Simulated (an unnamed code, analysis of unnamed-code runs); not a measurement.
**Preparing Si (Fd-3m) as a host crystal**

Aim: the runs on the perfect crystal Si (Fd-3m) that a defect calculation needs first.

Calculated with the unnamed code; plane-wave PAW DFT, r2SCAN; relaxation of the host's cell and atoms, in the first sound run; inputs show where later runs differ.

**Measured values to reproduce.**

“Enhanced near-infrared absorber: two-step fabricated structured black silicon and its device application” (2018, pmc:6179974) reports for Si, diamond cubic, by absorptance spectroscopy with Tauc analysis (unstructured n-type silicon wafer, reference for black silicon, 300 K): band gap (indirect optical gap from Tauc plot of Kubelka-Munk function) 1.12 eV [Extrapolated Tauc tangent of Kubelka-Munk function at room temperature; phonon-assisted …].

This is a report of a sequence of runs, with most program output left out.

## 1. Set-up

Symmetry: Fd-3m, No. 227, cubic system. Conventional cell: a = 5.433 Å, b = 5.433 Å, c = 5.433 Å, α = 90.00°, β = 90.00°, γ = 90.00°. Nearest to Si lie 4 Si at 2.35 Å.

Coordinates:

```cif
data_structure
_symmetry_space_group_name_H-M 'Fd-3m:1'
_symmetry_Int_Tables_number 227
_cell_length_a 5.4328
_cell_length_b 5.4328
_cell_length_c 5.4328
_cell_angle_alpha 90.000
_cell_angle_beta 90.000
_cell_angle_gamma 90.000
_cell_volume 160.35
loop_
_atom_site_label
_atom_site_type_symbol
_atom_site_symmetry_multiplicity
_atom_site_Wyckoff_symbol
_atom_site_fract_x
_atom_site_fract_y
_atom_site_fract_z
_atom_site_occupancy
Si1 Si 8 b 0.00000 0.00000 0.50000 1
```

## 2. Host cell relaxation

Lattice and positions are set free, within the symmetry that the program keeps.

cell/input.yaml

```yaml
crystal:
  lattice:
    - [0.0, 2.7163948, 2.7163948]
    - [2.7163948, 0.0, 2.7163948]
    - [2.7163948, 2.7163948, 0.0]
  atoms:
    - { symbol: Si, position: [0.0, 0.0, 0.0] }
    - { symbol: Si, position: [0.25, 0.25, 0.25] }
basis:
  ecutwfc: 500
  xc_grid: 2
hamiltonian:
  xc: r2scan
kpoints:
  mp_grid: { grid: [9, 9, 9] }
scf:
  occupations: { method: fixed }
  max_iter: 100
relax:
  f_tol: 0.005
  max_steps: 60
  cell: {}
output:
  forces: true
  stress: true
checkpoint:
  write: "../cell.run"
  compress: false
  write_wavefunctions: false
  write_every: 100000
```

Started as:

```console
$ dft run input.yaml --threads 12 --pin off --max-ram 56524MiB --backend cuda --events-out ev --progress --plain --runs-dir out
```

It took 2.3 s on 1 × NVIDIA GB200 with 12 threads of Arm Neoverse V2, shared host; peak memory 1.1 GiB; 3.1 s of CPU time.

The steps of the relaxation:

```csv
step,energy less that of the first step (eV),largest force component (eV/Å),pressure (GPa),volume (Å³)
1,0.0000,0.0000,0.62,40.09
2,-0.0005,0.0000,0.13,40.29
3,-0.0005,0.0000,0.00,40.34
4*,-0.0005,0.0000,0.00,40.34
```

Relaxation steps marked * repeat the geometry before them on a plane-wave basis chosen anew for their cell, so energy and pressure can jump there.

```csv
"conventional cell, symmetrised",before,after,change
a (Å),5.433,5.444,+0.2 %
b (Å),5.433,5.444,+0.2 %
c (Å),5.433,5.444,+0.2 %
volume (Å³/atom),20.04,20.17,+0.6 %
```

The relaxed structure:

```
Si
1.0
     0.00000    2.72212    2.72212
     2.72212    0.00000    2.72212
     2.72212    2.72212    0.00000
Si
2
Direct
  0.00000 0.00000 0.00000
  0.25000 0.25000 0.25000
```

This step gave:

```yaml
pressure: 8.95e-4 GPa
```

The relaxation ends with a pressure of 0.00 GPa.

## 3. Dielectric tensors of the host

The response to a uniform electric field gives the electronic dielectric tensor.

This step: plane-wave PAW DFPT, PBEsol; dielectric tensors, Born charges and zone-centre modes of the host (unnamed code).

eps/input.yaml

```yaml
crystal:
  lattice:
    - [0.0, 2.7221231153, 2.7221231153]
    - [2.7221231153, 0.0, 2.7221231153]
    - [2.7221231153, 2.7221231153, 0.0]
  atoms:
    - { symbol: Si, position: [0.0, 0.0, 0.0] }
    - { symbol: Si, position: [0.25, 0.25, 0.25] }
basis:
  ecutwfc: 420
hamiltonian:
  xc: pbesol
kpoints:
  mp_grid: { grid: [8, 8, 8] }
scf:
  occupations: { method: fixed }
  max_iter: 100
phonons:
  method: dfpt
  dielectric: true
  rigid_motions: translations
```

Elapsed: 6.4 s, on 1 × NVIDIA GB200 with 12 threads; peak memory 1.6 GiB.

Electronic dielectric tensor:

```
13.32  0.00  0.00
 0.00 13.32  0.00
 0.00  0.00 13.32
```

Static dielectric tensor:

```
13.32  0.00  0.00
 0.00 13.32  0.00
 0.00  0.00 13.32
```

The electronic dielectric tensor is isotropic, 13.32. The static dielectric tensor is isotropic, 13.32.

## 4. Primitive cell on a dense mesh

A dense mesh gives the host's converged energy, against which the supercell's sampling is tested.

This step: plane-wave PAW DFT, r2SCAN; single point of the host's primitive cell on a dense mesh (unnamed code).

dense/input.yaml

```yaml
crystal:
  lattice:
    - [0.0, 2.7221231153, 2.7221231153]
    - [2.7221231153, 0.0, 2.7221231153]
    - [2.7221231153, 2.7221231153, 0.0]
  atoms:
    - { symbol: Si, position: [0.0, 0.0, 0.0] }
    - { symbol: Si, position: [0.25, 0.25, 0.25] }
basis:
  ecutwfc: 500
  xc_grid: 2
hamiltonian:
  xc: r2scan
kpoints:
  mp_grid: { grid: [9, 9, 9] }
scf:
  occupations: { method: fermi_dirac, width: 0.01 }
  max_iter: 80
```

Wall time 1.3 s (1 × NVIDIA GB200 with 12 threads); peak memory 1 GiB; 1.6 s of CPU time.

## 5. Self-consistent run

This step: plane-wave PAW DFT, r2SCAN; single point of the defect-free supercell, a test of its k-points (unnamed code).

System of this step: Si (Fd-3m). The cell holds 216 atoms: 216 Si. Its edges and angles: a = 16.333 Å, b = 16.333 Å, c = 16.333 Å, α = 90.0°, β = 90.0°, γ = 90.0°.

pristine.sampling/input.yaml

```yaml
crystal:
  lattice:
    - [16.3327386918, 0.0, 0.0]
    - [0.0, 16.3327386918, 0.0]
    - [0.0, 0.0, 16.3327386918]
  atoms:
    - { symbol: Si, position: [0.0, 0.0, 0.0] }
    - { symbol: Si, position: [0.0, 0.1666666667, 0.1666666667] }
    - { symbol: Si, position: [0.1666666667, 0.0, 0.1666666667] }
    - { symbol: Si, position: [0.1666666667, 0.1666666667, 0.0] }
    - { symbol: Si, position: [0.0833333333, 0.0833333333, 0.0833333333] }
    - { symbol: Si, position: [0.0833333333, 0.25, 0.25] }
    - { symbol: Si, position: [0.25, 0.0833333333, 0.25] }
    - { symbol: Si, position: [0.25, 0.25, 0.0833333333] }
    - { symbol: Si, position: [0.0, 0.0, 0.3333333333] }
    - { symbol: Si, position: [0.0, 0.1666666667, 0.5] }
    - { symbol: Si, position: [0.1666666667, 0.0, 0.5] }
    - { symbol: Si, position: [0.1666666667, 0.1666666667, 0.3333333333] }
    - { symbol: Si, position: [0.0833333333, 0.0833333333, 0.4166666667] }
    - { symbol: Si, position: [0.0833333333, 0.25, 0.5833333333] }
    - { symbol: Si, position: [0.25, 0.0833333333, 0.5833333333] }
    - { symbol: Si, position: [0.25, 0.25, 0.4166666667] }
    - { symbol: Si, position: [0.0, 0.0, 0.6666666667] }
    - { symbol: Si, position: [0.0, 0.1666666667, 0.8333333333] }
    - { symbol: Si, position: [0.1666666667, 0.0, 0.8333333333] }
    - { symbol: Si, position: [0.1666666667, 0.1666666667, 0.6666666667] }
    - { symbol: Si, position: [0.0833333333, 0.0833333333, 0.75] }
    - { symbol: Si, position: [0.0833333333, 0.25, 0.9166666667] }
    - { symbol: Si, position: [0.25, 0.0833333333, 0.9166666667] }
    - { symbol: Si, position: [0.25, 0.25, 0.75] }
    - { symbol: Si, position: [0.0, 0.3333333333, 0.0] }
    - { symbol: Si, position: [0.0, 0.5, 0.1666666667] }
    - { symbol: Si, position: [0.1666666667, 0.3333333333, 0.1666666667] }
    - { symbol: Si, position: [0.1666666667, 0.5, 0.0] }
    - { symbol: Si, position: [0.0833333333, 0.4166666667, 0.0833333333] }
    - { symbol: Si, position: [0.0833333333, 0.5833333333, 0.25] }
[... 180 atom lines left out ...]
    - { symbol: Si, position: [0.8333333333, 0.6666666667, 0.8333333333] }
    - { symbol: Si, position: [0.8333333333, 0.8333333333, 0.6666666667] }
    - { symbol: Si, position: [0.75, 0.75, 0.75] }
    - { symbol: Si, position: [0.75, 0.9166666667, 0.9166666667] }
    - { symbol: Si, position: [0.9166666667, 0.75, 0.9166666667] }
    - { symbol: Si, position: [0.9166666667, 0.9166666667, 0.75] }
basis:
  ecutwfc: 500
  xc_grid: 2
hamiltonian:
  xc: r2scan
kpoints:
  mp_grid: { grid: [1, 1, 1] }
scf:
  occupations: { method: fermi_dirac, width: 0.01 }
  max_iter: 80
```

It took 3.3 s on 1 × NVIDIA GB200 with 12 threads; peak memory 1.9 GiB.

Numbers from this step:

```
energy over dense mesh : 0.01293 eV/atom
```

## 6. What came out

| Item | Value |
| --- | --- |
| primitive cell vectors, lengths | 3.850, 3.850, 3.850 Å |
| electronic dielectric constant | 13.32 |
| static dielectric constant | 13.32 |
| gap on the k-mesh of the response run (PBEsol) | 0.52 eV |
| energy an atom at the zone centre alone less that on the dense mesh | 0.013 eV |

What this shows: Step 2: The cell grew by 0.6 % in volume. The k-mesh can miss the band edges, so this gap is an upper bound at this level. All at zero temperature.

Computed beside measured:

| quantity | measured | r2SCAN |
| --- | --- | --- |
| band gap (gap on the k-mesh) (eV) | 1.12 | 0.78 (-0.34 eV) |

Measured values from pmc:6179974 (2018).

How well it matches: The band gap is off by -0.34 eV. Local and semilocal functionals usually give gaps below the measured ones. The computed gap is read on a k-mesh, which can miss the band edges. An optical gap can lie under the band gap by the exciton's binding. Zero-point and thermal motion shift the measured gap.

[Logs are printed without paths, hosts, clocks, repeated set-up lines and the standing remarks that a program may print on its own settings, such as how far it seeks lower states.]

[Hosts, paths, dates, database ids (printed as entryN), source tags and the programs' standing remarks are cut or masked in the printed files.]

[Runs of the host that timed out are not shown.]

[For some hosts the program warned that the k-mesh of the response run may be too coarse for force constants and the static dielectric constant; such warnings are not always shown.]

[The program warned that the k-mesh of a response run behind this text may be too coarse: force constants, and the static dielectric constant and all else formed from them, are not shown converged.]
